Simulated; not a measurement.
# LuMn2Ge2: parallel and opposed starts, part 2 of 2

A self-consistent run ends on one state, which hangs on the start. Several orders of LuMn2Ge2 are therefore started and their energies compared.

Plane-wave spin-polarised DFT; first run at LDA; each input names its own settings.

So far, largest site moment (μB): step 2 (run 1 (ferro ++)) 2.18; step 3 (run 2 (antiferro +−)) 2.59; step 4 (order 3, typed as antiferro q=(0,0,1/2) +−−+) 2.34; step 5 (start 4: antiferro q=(1/2,1/2,1/2) +−+−) 2.20.

In doubt: couplings from runs with rigid moments are approximate, which bears on exchange couplings and what follows from them.

## (6) Run 5 (antiferro q=(0,0,1/2) +−+−)

Level of this step: LDA; plane-wave spin-polarised DFT, collinear, default PAW files, self-consistent single point.

The cell is doubled to 10 atoms to hold this order.

Contents of input.yaml:

```yaml
crystal:
  lattice:
    - [-2.00801338, 2.00801338, 5.42545768]
    - [2.00801338, -2.00801338, 5.42545768]
    - [4.01602676, 4.01602676, -10.85091536]
  atoms:
    - { symbol: Lu, position: [0.0, 0.0, 0.0] }
    - { symbol: Lu, position: [0.0, 0.0, 0.5] }
    - { symbol: Mn, position: [0.75, 0.25, 0.25], spin: 3.5 }
    - { symbol: Mn, position: [0.75, 0.25, 0.75], spin: -3.5 }
    - { symbol: Mn, position: [0.25, 0.75, 0.25], spin: 3.5 }
    - { symbol: Mn, position: [0.25, 0.75, 0.75], spin: -3.5 }
    - { symbol: Ge, position: [0.61238208, 0.61238208, 0.0] }
    - { symbol: Ge, position: [0.61238208, 0.61238208, 0.5] }
    - { symbol: Ge, position: [0.38761792, 0.38761792, 0.0] }
    - { symbol: Ge, position: [0.38761792, 0.38761792, 0.5] }
magnetization:
  spin_polarized: true
kpoints:
  mp_grid: { grid: [14, 14, 7] }
hamiltonian:
  xc: lda
scf:
  occupations: { method: fermi_dirac, width: 0.1 }
  lower_state_search: "off"
checkpoint:
  write: ground.run
  compress: false
  write_wavefunctions: false
  write_every: 100000
```

Started as:

```console
$ dft run input.yaml --threads 4 --pin off --max-ram 8192MiB --backend cpu --events-out ev --progress --plain --runs-dir out
```

Numbers of over 12 decimals in the logs are rounded to 6 here.

The log of the run:

```text
[...]
Crystal: 10 atoms, lattice volume = 175.009 Å³
Basis set: ecut = 420 eV, 3421 PW (Γ), FFT grids on a1+a2+a3, a2, −a1+a2
Bands: 108, of which v1, the nominal top of the filled ones, is band 83 counted from 1 (82 counted from 0)
Symmetry: 8 space group operations
[...]
k-points: 228 of 1372
[...]
Starting moments: Σ|m| = 14 μB on 4 of 10 sites
[...]
Free energy (F): -61216.567383 eV
[...]
Internal energy: -61216.235849 eV  (E = F + TS)
E sigma→0 (E₀):  -61216.401616 eV
Entropy (-TS):   -0.331534 eV (-33.153 meV/atom)
Fermi energy:    13.973225 eV
[...]
[key lines of the parts left out:]
SCF converged after 13 iterations
Magnetization: 0.0000 μB (83.0000 up, 83.0000 down)
```

Run time: 2 min. Hardware: 4 threads of Arm Neoverse V1, shared host; peak memory 4.2 GiB; 7.9 min of CPU time.

The run ends antiferromagnetic, with moments up to 2.36 μB, 34.9 meV an atom above the first run in free energy.

## (7) Order 6, typed as antiferro q=(1/2,1/2,1/2) +−−+

This order needs a doubled cell of 10 atoms.

input.yaml, the sections that differ from step 6:

```yaml
crystal:
  lattice:
    - [-4.01602676, 4.01602676, 10.85091536]
    - [0.0, 0.0, 10.85091536]
    - [0.0, 4.01602676, 0.0]
  atoms:
    - { symbol: Lu, position: [0.0, 0.0, 0.0] }
    - { symbol: Lu, position: [0.5, 0.0, 0.0] }
    - { symbol: Mn, position: [0.0, 0.25, 0.5], spin: 3.5 }
    - { symbol: Mn, position: [0.5, 0.25, 0.5], spin: -3.5 }
    - { symbol: Mn, position: [0.5, 0.75, 0.5], spin: -3.5 }
    - { symbol: Mn, position: [0.0, 0.75, 0.5], spin: 3.5 }
    - { symbol: Ge, position: [0.0, 0.61238208, 0.0] }
    - { symbol: Ge, position: [0.5, 0.61238208, 0.0] }
    - { symbol: Ge, position: [0.0, 0.38761792, 0.0] }
    - { symbol: Ge, position: [0.5, 0.38761792, 0.0] }
kpoints:
  mp_grid: { grid: [7, 14, 14] }
# magnetization, hamiltonian, scf, checkpoint: as in step 6
```

The log of the run:

```text
[...]
Crystal: 10 atoms, lattice volume = 175.009 Å³
Basis set: ecut = 420 eV, 3429 PW (Γ)
Bands: 108, of which v1, the nominal top of the filled ones, is band 83 counted from 1 (82 counted from 0)
Symmetry: 16 space group operations
[...]
k-points: 144 of 1372
[...]
Starting moments: Σ|m| = 14 μB on 4 of 10 sites
[...]
Free energy (F): -61216.671180 eV
[...]
Internal energy: -61216.357432 eV  (E = F + TS)
E sigma→0 (E₀):  -61216.514306 eV
Entropy (-TS):   -0.313747 eV (-31.375 meV/atom)
Fermi energy:    13.996530 eV
[...]
[key lines of the parts left out:]
SCF converged after 14 iterations
Magnetization: 0.0000 μB (83.0000 up, 83.0000 down)
```

Run time: 99 s. Hardware: 4 threads; peak memory 3 GiB; 6.5 min of CPU time.

The run ends antiferromagnetic, with moments up to 2.57 μB, 24.5 meV an atom above the first run in free energy.

## (8) The states side by side

Lowest of the starts tried; no proof of the ground state. Ranking, by row:

```tsv
typed order	final state	order kept	energy over the lowest (meV an atom)	energy (meV a magnetic atom)	largest moment (μB)	net moment (μB a cell)	atoms
antiferro q=(1/2,1/2,1/2) +-+-	antiferromagnetic	yes	0	0	2.2	0	10
ferro ++	ferromagnetic	yes	6.636	16.59	2.178	4.289	5
antiferro +-	antiferromagnetic	yes	26.2	65.5	2.585	0	5
antiferro q=(1/2,1/2,1/2) +--+	antiferromagnetic	yes	31.11	77.77	2.573	0	10
antiferro q=(0,0,1/2) +-+-	antiferromagnetic	yes	41.49	103.7	2.361	0	10
antiferro q=(0,0,1/2) +--+	antiferromagnetic	yes	50.39	126	2.339	0	10
```

## (9) Against a Heisenberg model

Couplings from a run on the lowest state (rigid moments), the nearest shells, then any above a tenth of the largest J:

```tsv
pair	distance (Å)	mean J (meV)	range within the shell (meV)
Mn–Mn	2.84	-5.97	0
Mn–Mn	4.02	8.15	0
Mn–Mn	5.43	-0.172	0
Mn–Mn	5.68	-0.681	0
Mn–Mn	6.12	1.11	0
Mn–Mn	6.35	1.19	0
Mn–Mn	6.75	-1.83	4.3
Mn–Mn	7.85	-0.0245	0
Mn–Mn	8.52	1.79	0
```

With E = −Σ J e·e over ordered pairs, summed pair by pair out to 10.10 Å, the orders cost (meV a magnetic atom):

```tsv
typed order	self-consistent	from the couplings
antiferro q=(1/2,1/2,1/2) +-+-	0.0	0.0
ferro ++	16.6	19.1
antiferro +-	65.5	-27.9
antiferro q=(1/2,1/2,1/2) +--+	77.8	18.2
antiferro q=(0,0,1/2) +-+-	103.7	57.7
antiferro q=(0,0,1/2) +--+	126.0	83.8
```

## (10) Summary of results

| Property | Result |
| --- | --- |
| lowest state found | antiferromagnetic (typed antiferro q=(1/2,1/2,1/2) +−+−) |
| largest site moment in that state | 2.20 μB |
| net moment a cell in that state | 0 μB |
| next state | ferromagnetic, 16.6 meV a magnetic atom higher |

What this shows: Of the runs that finished, the antiferromagnetic state from the start «antiferro q=(1/2,1/2,1/2) +−+−» lies lowest, with moments up to 2.20 μB, 17 meV a magnetic atom below the next, a ferromagnetic state. A coupling run on the lowest state with moments reads a negative rotation (-105 meV a cell at q = (0.00, 0.00, 0.00) of its cell, a point of a coarse mesh), so another order, collinear or not, may lie lower; for orders in the ranking the self-consistent energies outweigh this reading. The couplings rank the orders otherwise than the self-consistent runs; why was not tested. These are free energies at a smearing of 0.1 eV; extrapolated to zero width the step to the next state is 20.3 meV a magnetic atom.

**Limits.** Only free energies at a smearing of 0.1 eV are compared; with states at the Fermi level the differences shift at zero width. Only 6 distinct end states were reached, which is no proof of the ground state: further patterns and wavevectors are not in the ranking. The cell is a computed entry of a database, at its computed volume; whether it is the phase that this substance takes at low temperature was not checked, so the results belong to this structure alone. The program's own search for lower states was off in the run that this rests on.

[Logs and program files are shortened in this print: banners, set-up blocks, solver, clock and traceback lines can be left out without a mark of their own.]

[Logs are printed without paths, hosts, clocks, repeated set-up lines and the standing remarks that a program may print on its own settings, such as how far it seeks lower states.]

[Hosts, paths, dates, database ids (printed as entryN), source tags and the programs' standing remarks are cut or masked in the printed files.]

[Where a cell is said to come from a database of computed structures, the database is the Materials Project.]
